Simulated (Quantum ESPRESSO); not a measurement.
# O K-edge XANES of Nd2SO2 (P-3m1)

What does one-electron theory with a core hole give for the O K edge of Nd2SO2 (P-3m1)?

Calculated with Quantum ESPRESSO 7.5; X-ray absorption near-edge structure, plane-wave PAW LDA, one-electron final states by a Lanczos continued fraction, without spin-orbit coupling.

### 1. The starting structure

The structure is trigonal, space group P-3m1 (No. 164). The conventional cell has a = 3.946 Å, b = 3.946 Å, c = 6.790 Å, α = 90.00°, β = 90.00°, γ = 120.00°. Nd has 4 O at 2.33 to 2.38 Å and 3 S at 3.01 Å nearest. Nearest to S lie 6 Nd at 3.01 Å. Nearest to O lie 4 Nd at 2.33 to 2.38 Å. Farther neighbours and most contacts between anions are not listed.

### 2. The field without a hole

A plain self-consistent run shows whether there is a gap, which decides the set-up of the core-hole run.

The PAW data sets are made with ld1.x, with reconstruction data.

scf.in reads:

```
&control
   calculation='scf', prefix='x', pseudo_dir='../pp', outdir='tmp', tprnfor=.true.
/
&system
   ibrav=0, nat=5, ntyp=4, nbnd=24
   ecutwfc=50, ecutrho=360
   occupations='smearing', smearing='mv', degauss=0.015
/
&electrons
   conv_thr=5.0e-08, electron_maxstep=120
   mixing_beta=0.5
/
ATOMIC_SPECIES
Nd 1.0 Nd.lda-spdn-kjpaw.UPF
S 1.0 S.lda-nl-kjpaw.UPF
O3 1.0 O.lda-n-kjpaw.UPF
O 1.0 O.lda-n-kjpaw.UPF
CELL_PARAMETERS angstrom
  3.94600000 0.00000000 0.00000000
  -1.97300000 3.41733624 0.00000000
  0.00000000 0.00000000 6.79000000
ATOMIC_POSITIONS crystal
Nd   0.66666667 0.33333333 0.71000000
Nd   0.33333333 0.66666667 0.29000000
S    0.00000000 0.00000000 0.00000000
O3   0.66666667 0.33333333 0.36000000
O    0.33333333 0.66666667 0.64000000
K_POINTS automatic
8 8 4 0 0 0
```

Command:

```bash
$ OMP_NUM_THREADS=1 mpirun --oversubscribe --bind-to none -np 4 pw.x -nk 4 -in scf.in > scf.out
```

The log of the run:

```text
     [... banner and references ...]
using ibrav=0 with symmetry is DISCOURAGED, use correct ibrav instead

     G-vector sticks info
     --------------------

     Using Slab Decomposition

     bravais-lattice index     =            0
     lattice parameter (alat)  =       7.4569  a.u.
     unit-cell volume          =     617.8900 (a.u.)^3
     number of atoms/cell      =            5
     number of atomic types    =            4
     number of electrons       =        40.00
     number of Kohn-Sham states=           24
     kinetic-energy cutoff     =      50.0000  Ry
     charge density cutoff     =     360.0000  Ry
     scf convergence threshold =      5.0E-08
     mixing beta               =       0.5000
     number of iterations used =            8  plain     mixing
     Exchange-correlation= SLA  PZ   NOGX NOGC
                           (   1   1   0   0   0   0   0)

     celldm(1)=   7.456859  celldm(2)=   0.000000  celldm(3)=   0.000000
     celldm(4)=   0.000000  celldm(5)=   0.000000  celldm(6)=   0.000000

     crystal axes: (cart. coord. in units of alat)
               a(1) = (   1.000000   0.000000   0.000000 )
               a(2) = (  -0.500000   0.866025   0.000000 )
               a(3) = (   0.000000   0.000000   1.720730 )

     reciprocal axes: (cart. coord. in units 2 pi/alat)
               b(1) = (  1.000000  0.577350 -0.000000 )
               b(2) = (  0.000000  1.154701  0.000000 )
               b(3) = (  0.000000 -0.000000  0.581149 )

     PseudoPot. #1 for Nd:     Pseudo is Projector augmented-wave + core cor, Zval = 11.0

     ../pp/S.lda-nl-kjpaw.UPF
     Pseudo is Projector augmented-wave + core cor, Zval =  6.0
     Shape of augmentation charge: PSQ
     Using radial grid of 1151 points,  4 beta functions with:
                l(1) =   0
                l(2) =   0
                l(3) =   1
                l(4) =   1
     Q(r) pseudized with 0 coefficients

     ../pp/O.lda-n-kjpaw.UPF
     Pseudo is Projector augmented-wave + core cor, Zval =  6.0
     Shape of augmentation charge: PSQ
     Using radial grid of 1095 points,  4 beta functions with:
                l(1) =   0
[...]
Q(r) pseudized with 0 coefficients

     ../pp/O.lda-n-kjpaw.UPF
     Pseudo is Projector augmented-wave + core cor, Zval =  6.0
     Shape of augmentation charge: PSQ
     Using radial grid of 1095 points,  4 beta functions with:
[...]
l(2) =   0
                l(3) =   1
                l(4) =   1
     Q(r) pseudized with 0 coefficients

     atomic species   valence    mass     pseudopotential
     Nd               11.00     1.00000     Nd( 1.00)
     S                 6.00     1.00000     S ( 1.00)
     O3                6.00     1.00000     O ( 1.00)
     O                 6.00     1.00000     O ( 1.00)

      6 Sym. Ops. (no inversion) found

   Cartesian axes

     site n.     atom                  positions (alat units)
         1        Nd     tau(   1) = (   0.5000000   0.2886751   1.2217182  )
         2        Nd     tau(   2) = (  -0.0000000   0.5773503   0.4990117  )
         3        S      tau(   3) = (   0.0000000   0.0000000   0.0000000  )
         4        O3     tau(   4) = (   0.5000000   0.2886751   0.6194627  )
         5        O      tau(   5) = (  -0.0000000   0.5773503   1.1012671  )

     number of k points=    35  Marzari-Vanderbilt smearing, width (Ry)=  0.0150
                       cart. coord. in units 2pi/alat
        k(    1) = (   0.0000000   0.0000000   0.0000000), wk =   0.0078125
        k(    2) = (   0.0000000   0.0000000   0.1452872), wk =   0.0156250
        k(    3) = (   0.0000000   0.0000000  -0.2905744), wk =   0.0078125
        k(    4) = (   0.0000000   0.1443376   0.0000000), wk =   0.0468750
        k(    5) = (   0.0000000   0.1443376   0.1452872), wk =   0.0468750
[...]
estimated scf accuracy    <       0.00000028 Ry

     iteration # 13     ecut=    50.00 Ry     beta= 0.50
     Davidson diagonalization with overlap
     ethr =  6.96E-10,  avg # of iterations =  1.0

     total energy              =   -1117.12953589 Ry
     estimated scf accuracy    <       0.00000017 Ry

     iteration # 14     ecut=    50.00 Ry     beta= 0.50
     Davidson diagonalization with overlap
     ethr =  4.23E-10,  avg # of iterations =  2.0

     End of self-consistent calculation

          k = 0.0000 0.0000 0.0000 (  3719 PWs)   bands (ev):

   -27.0025 -26.8988  -9.6087  -8.0332  -8.0332  -7.9929  -7.8766  -7.8766
    -7.2983  -6.3686  -1.1861   5.5869   5.5869   5.7312   5.7312   6.0392
     6.3462   8.6670   9.2639   9.2639  11.8719  13.2114  13.2114  13.7161

          k = 0.0000 0.0000 0.1453 (  3725 PWs)   bands (ev):

   -27.0004 -26.9010  -9.5827  -8.0668  -8.0312  -8.0312  -7.8786  -7.8786
    -7.3104  -6.2839  -1.2394   5.5121   5.5121   5.7904   5.7904   5.9234
[...]
k = 0.0000 0.0000-0.2906 (  3700 PWs)   bands (ev):

[...]
k = 0.0000 0.1443 0.0000 (  3707 PWs)   bands (ev):

[...]
k = 0.0000 0.1443 0.1453 (  3707 PWs)   bands (ev):

[...]
k = 0.0000 0.1443-0.2906 (  3704 PWs)   bands (ev):

[...]
k = 0.0000 0.2887 0.0000 (  3691 PWs)   bands (ev):

[...]
k = 0.0000 0.2887-0.2906 (  3698 PWs)   bands (ev):

[...]
k = 0.0000 0.4330-0.2906 (  3688 PWs)   bands (ev):

[...]
k = 0.0000-0.5774 0.0000 (  3670 PWs)   bands (ev):

[...]
k = 0.0000-0.5774 0.1453 (  3682 PWs)   bands (ev):

[...]
k = 0.0000-0.5774-0.2906 (  3664 PWs)   bands (ev):

[...]
k = 0.1250 0.2165-0.2906 (  3694 PWs)   bands (ev):

[...]
k = 0.1250 0.3608-0.2906 (  3688 PWs)   bands (ev):

[...]
k = 0.1250 0.5052-0.2906 (  3680 PWs)   bands (ev):

[...]
k = 0.2500 0.4330 0.1453 (  3684 PWs)   bands (ev):

[...]
k = 0.2500 0.4330-0.2906 (  3678 PWs)   bands (ev):

[...]
k = 0.2500 0.5774 0.0000 (  3680 PWs)   bands (ev):

[...]
k = 0.2500 0.5774 0.1453 (  3681 PWs)   bands (ev):

[...]
k = 0.2500 0.5774-0.2906 (  3676 PWs)   bands (ev):

[...]
k = 0.0000-0.1443 0.1453 (  3707 PWs)   bands (ev):

[...]
k = 0.0000-0.2887 0.1453 (  3696 PWs)   bands (ev):

[...]
k = 0.0000-0.4330 0.1453 (  3689 PWs)   bands (ev):

[...]
k =-0.1250-0.3608 0.1453 (  3691 PWs)   bands (ev):

[...]
k =-0.1250-0.5052 0.1453 (  3685 PWs)   bands (ev):

   -26.9131 -26.8799 -10.1272  -9.9984  -8.3352  -8.1463  -8.0557  -7.9355
    -5.5191  -5.2919  -1.0355   5.3389   6.0927   6.2139   6.3152   6.6210
     7.2908   7.9785   8.0058   8.4981  12.1136  13.6367  14.0851  14.6544

     the Fermi energy is    10.2920 ev

!    total energy              =   -1117.12953589 Ry
     total all-electron energy =    -39565.031337 Ry
     estimated scf accuracy    <       0.00000002 Ry
     smearing contrib. (-TS)   =       0.00000000 Ry
     internal energy E=F+TS    =   -1117.12953589 Ry

     The total energy is F=E-TS. E is the sum of the following terms:
     one-electron contribution =     -37.78063574 Ry
     hartree contribution      =      43.74898299 Ry
     xc contribution           =    -156.69921550 Ry
     ewald contribution        =    -181.52596217 Ry
     one-center paw contrib.   =    -784.87270547 Ry

     convergence has been achieved in  14 iterations

     Forces acting on atoms (cartesian axes, Ry/au):

     atom    1 type  1   force =     0.00000000    0.00000000    0.04723931
     atom    2 type  1   force =     0.00000000    0.00000000   -0.04724036
     atom    3 type  2   force =     0.00000000    0.00000000    0.00000225
     atom    4 type  3   force =     0.00000000    0.00000000    0.03713113
     atom    5 type  4   force =     0.00000000    0.00000000   -0.03713232

     Total force =     0.084975     Total SCF correction =     0.000127

     XML data file, charge density, pseudopotentials, collected wavefunctions

=------------------------------------------------------------------------------=
   JOB DONE.
=------------------------------------------------------------------------------=
```

It took 21 s on 4 MPI ranks of Arm Neoverse V2, shared host; peak memory 0.16 GiB; 86 s of CPU time.

Absorbing atoms carry a label of their own (element plus a letter or digit), as the spectrum program needs them as separate species.

The mesh shows a gap of 2.00 eV, so the hole is first treated in a charged cell, without the excited electron.

### 3. Spectrum without a core hole, O atom 4

This cheap baseline ignores the attraction of the hole: it shows the absorber's empty states as they are in the ground state.

The absorber has 3 Nd at 2.33 Å and 1 Nd at 2.38 Å (distorted tetrahedral, site symmetry 3m).

xspectra.in reads:

```
&input_xspectra
   calculation='xanes_dipole', edge='K'
   prefix='x', outdir='tmp', xiabs=3, xe0=10.4025
   xonly_plot=.false., x_save_file='xanes.sav'
   xniter=3000, xcheck_conv=20, xerror=0.005
   xcoordcrys=.false., xepsilon(1)=1, xepsilon(2)=0, xepsilon(3)=0
/
&plot
   xnepoint=413, xemin=-10, xemax=45, terminator=.true., cut_occ_states=.true.
   xgamma=0.4
/
&pseudos
   filecore='../O.wfc'
/
&cut_occ
   cut_desmooth=0.1, cut_stepl=0.05, cut_stepu=0.05, cut_ierror=1e-5
/
7 7 4 0 0 0
```

Command:

```bash
$ OMP_NUM_THREADS=1 mpirun --oversubscribe --bind-to none -np 4 xspectra.x -nk 4 -in xspectra.in > xspectra.out
```

The log of the run:

```text
     [... banner and references ...]
Reading input_file

     calculation: xanes_dipole

     xepsilon  [cartesian coordinates]:   1.000000   0.000000   0.000000

     xonly_plot: FALSE
        => complete calculation: Lanczos + spectrum plot

     filecore (core-wavefunction file): ../O.wfc

     main plot parameters:
        cut_occ_states: TRUE
        gamma_mode:  constant
        -> using xgamma [eV]:  0.40
        xemin [eV]: -10.00
        xemax [eV]:  45.00
        xnepoint:  413
        xe0 [eV]:  10.402500 (energy zero read in input file)

[...]
Results of STEP 1 successfully written in x_save_file
     x_save_file name:
     ->  xanes.sav
     x_save_file version:  2

     ... End STEP 1 ...

     ... Begin STEP 2 ...

     The spectrum is calculated using the following parameters:
        xe0 [eV]:   10.4025
        the occupied states are elimintate from the spectrum
        xemin [eV]: -10.00
        xemax [eV]:  45.00
        xnepoint:  413
        constant broadening parameter [eV]:    0.400
        Core level energy [eV]:  -543.1
         (from electron binding energy of neutral atoms in X-ray data booklet)

     Cross-section successfully written in xanes.dat

     ... End STEP 2 ...

                                END JOB XSpectra
```

It took 81 s on 4 MPI ranks; peak memory 0.12 GiB; 5.4 min of CPU time.

The O K spectrum, O atom 4, no core hole (energy from the lowest empty level; intensity scaled to a mean of 1 over the first 20 eV; the points at xe0, where the cut of filled states can leave a spike, are interpolated; polarised curves are means over the symmetry-equivalent atoms):

```
E (eV)  isotropic  ε ⊥ c  ε ∥ c
  -2.0       0.06   0.07   0.05
  -1.4       0.09   0.10   0.06
  -0.8       0.14   0.16   0.09
  -0.2       0.28   0.34   0.14
   0.4       0.66   0.85   0.30
   1.0       1.11   1.38   0.56
   1.6       0.81   0.87   0.70
   2.2       0.93   0.81   1.17
   2.8       1.13   0.95   1.50
   3.4       1.43   1.20   1.91
   4.0       1.43   1.23   1.82
   4.6       1.88   1.92   1.80
   5.2       1.92   1.96   1.84
   5.8       1.51   1.66   1.20
   6.4       1.31   1.59   0.77
   7.0       1.05   1.15   0.84
   7.6       1.03   1.03   1.02
   8.2       0.80   0.73   0.95
   8.8       0.85   0.77   1.03
   9.4       1.00   0.81   1.38
  10.0       1.01   1.00   1.05
  10.6       0.83   0.85   0.80
  11.2       0.97   1.04   0.83
  11.8       1.02   1.08   0.91
  12.4       0.90   0.94   0.81
  13.0       0.92   0.92   0.92
  13.6       0.90   0.87   0.97
  14.2       0.81   0.83   0.77
  14.8       0.69   0.76   0.56
  15.4       0.73   0.79   0.63
  16.0       0.83   0.85   0.79
  16.6       0.80   0.85   0.70
  17.2       0.74   0.78   0.66
  17.8       0.76   0.74   0.81
  18.4       0.81   0.69   1.05
  19.0       0.82   0.68   1.11
  19.6       0.77   0.70   0.91
  20.2       0.78   0.71   0.90
  20.8       0.74   0.66   0.90
  21.4       0.63   0.60   0.68
  22.0       0.65   0.68   0.59
  22.6       0.70   0.81   0.50
  23.2       0.76   0.88   0.52
  23.8       0.75   0.84   0.56
  24.4       0.70   0.75   0.61
  25.0       0.66   0.73   0.53
  25.6       0.67   0.71   0.58
  26.2       0.74   0.73   0.77
  26.8       0.72   0.73   0.71
  27.4       0.72   0.72   0.71
  28.0       0.82   0.80   0.85
  28.6       0.76   0.82   0.63
  29.2       0.78   0.87   0.61
  29.8       0.77   0.83   0.66
  30.4       0.71   0.75   0.64
  31.0       0.61   0.59   0.65
  31.6       0.59   0.55   0.68
```

Main maxima below 24 eV (height): 1.0 eV (1.11), 3.5 eV (1.47), 4.9 eV (2.06), 10.0 eV (1.02), 11.8 eV (1.02) and 13.3 eV (0.93). A K edge sees empty p states on the absorber.

### 4. Another broadening

The final state's lifetime shortens with energy, so measured features broaden above the edge; the saved Lanczos coefficients are redrawn with a width that grows.

xspectra_plot.in reads:

```
&input_xspectra
   calculation='xanes_dipole', edge='K'
   prefix='x', outdir='tmp', xiabs=3, xe0=10.4025
   xonly_plot=.true., x_save_file='xanes.sav'
   xniter=3000, xcheck_conv=20, xerror=0.005
   xcoordcrys=.false., xepsilon(1)=1, xepsilon(2)=0, xepsilon(3)=0
/
&plot
   xnepoint=413, xemin=-10, xemax=45, terminator=.true., cut_occ_states=.true.
   gamma_mode='variable', gamma_energy(1)=4, gamma_energy(2)=25, gamma_value(1)=0.3, gamma_value(2)=2.5
/
&pseudos
   filecore='../O.wfc'
/
&cut_occ
   cut_desmooth=0.1, cut_stepl=0.05, cut_stepu=0.05, cut_ierror=1e-5
/
7 7 4 0 0 0
```

Command:

```bash
$ OMP_NUM_THREADS=1 xspectra.x -in xspectra_plot.in > xspectra_plot.out
```

The log of the run:

```text
     [... banner and references ...]
Reading input_file
     -------------------------------------------------------------------------

     calculation: xanes_dipole

     xonly_plot: TRUE
        => only the spectrum plot

     main plot parameters:
        cut_occ_states: TRUE
        gamma_mode:  variable
        -> first, constant up to point ( 4.00, 0.30) [eV]
        -> then, linear up to point (25.00, 2.50) [eV]
        -> finally, constant up to xemax
        xemin [eV]: -10.00
        xemax [eV]:  45.00
        xnepoint:  413
[...]
xemin [eV]: -10.00
        xemax [eV]:  45.00
        xnepoint:  413
        energy-dependent broadening parameter:
         -> first, constant up to point ( 4.00, 0.30) [eV]
         -> then, linear up to point (25.00, 2.50) [eV]
         -> finally, constant up to xemax
        Core level energy [eV]:  -543.1
         (from electron binding energy of neutral atoms in X-ray data booklet)

     Cross-section successfully written in xanes.dat

     -------------------------------------------------------------------------
                                END JOB XSpectra
     -------------------------------------------------------------------------
[key lines of the parts left out:]
Fermi level [eV]:   9.4014
```

Elapsed: 5 s, on 1 MPI rank; peak memory 0.05 GiB.

With a Lorentzian half width 0.3 eV up to 4 eV, rising linearly to 2.5 eV at 25 eV (counted from xe0, 1.0 eV below the zero used here), the maxima are 1.0 eV (1.26), 3.5 eV (1.52), 4.9 eV (1.96) and 9.6 eV (0.95).

### 5. Reference energy of the supercell

The photon energy needs a difference of total energies, so the cell and mesh of the coming hole run are first run without a hole.

scf.in reads:

```
&control
   calculation='scf', prefix='x', pseudo_dir='../pp', outdir='tmp', tprnfor=.true.
/
&system
   ibrav=0, nat=15, ntyp=3, nbnd=64
   ecutwfc=50, ecutrho=360
   occupations='fixed'
/
&electrons
   conv_thr=1.5e-07, electron_maxstep=120
   mixing_beta=0.5
/
ATOMIC_SPECIES
Nd 1.0 Nd.lda-spdn-kjpaw.UPF
S 1.0 S.lda-nl-kjpaw.UPF
O 1.0 O.lda-n-kjpaw.UPF
CELL_PARAMETERS angstrom
  0.00000000 0.00000000 6.79000000
  0.00000000 6.83467249 0.00000000
  -5.91900000 -3.41733624 0.00000000
ATOMIC_POSITIONS crystal
Nd   0.71000000 0.00000000 0.66666667
Nd   0.71000000 0.33333333 0.33333333
Nd   0.71000000 0.66666667 0.00000000
Nd   0.29000000 0.33333333 0.00000000
Nd   0.29000000 0.66666667 0.66666667
Nd   0.29000000 0.00000000 0.33333333
S    0.00000000 0.00000000 0.00000000
S    0.00000000 0.33333333 0.66666667
S    0.00000000 0.66666667 0.33333333
O    0.36000000 0.00000000 0.66666667
O    0.36000000 0.33333333 0.33333333
O    0.36000000 0.66666667 0.00000000
O    0.64000000 0.33333333 0.00000000
O    0.64000000 0.66666667 0.66666667
O    0.64000000 0.00000000 0.33333333
K_POINTS automatic
3 3 3 0 0 0
```

Command:

```bash
$ OMP_NUM_THREADS=1 mpirun --oversubscribe --bind-to none -np 4 pw.x -nk 4 -in scf.in > scf.out
```

The log of the run:

```text
     [... banner and references ...]
[banner, memory and clock lines left out]
Found identity + (  0.0000  0.3333 -0.3333) symmetry
     This is a supercell, fractional translations are disabled
     using ibrav=0 with symmetry is DISCOURAGED, use correct ibrav instead

     G-vector sticks info

     bravais-lattice index     =            0
     lattice parameter (alat)  =      12.8312  a.u.
     unit-cell volume          =    1853.6700 (a.u.)^3
     number of atoms/cell      =           15
[...]
Forces acting on atoms (cartesian axes, Ry/au):

     atom    1 type  1   force =    -0.00000189   -0.00000109    0.04721290
     atom    2 type  1   force =     0.00000189   -0.00000109    0.04721290
     atom    3 type  1   force =     0.00000000    0.00000219    0.04721290
[...]
atom   14 type  3   force =    -0.00000118    0.00000068   -0.03714897
     atom   15 type  3   force =     0.00000118    0.00000068   -0.03714897

     Total force =     0.147155     Total SCF correction =     0.000219

     XML data file, charge density, pseudopotentials, collected wavefunctions
[key lines of the parts left out:]
!    total energy              =   -3351.38857869 Ry
convergence has been achieved in  12 iterations
```

Elapsed: 51 s, on 4 MPI ranks; peak memory 0.41 GiB.

Reference energy: -1614929.024 eV with the cores included.

(Part 1 of 4 ends here.)

[Banner, clock and machine lines of the logs are left out without a mark of their own.]

[Logs are printed without paths, hosts, clocks, repeated set-up lines and the standing remarks that a program may print on its own settings, such as how far it seeks lower states.]

[Hosts, paths, dates, database ids (printed as entryN), source tags and the programs' standing remarks are cut or masked in the printed files.]

[Lists of maxima count a maximum above −3 eV only where it reaches 4 % of the highest in the window and stands out from its surroundings by 2 % of it (1.5 % where it reaches 55 %); shoulders and weaker maxima are passed over, and of the rest the first, up to two pre-edge ones and the few strongest are named.]
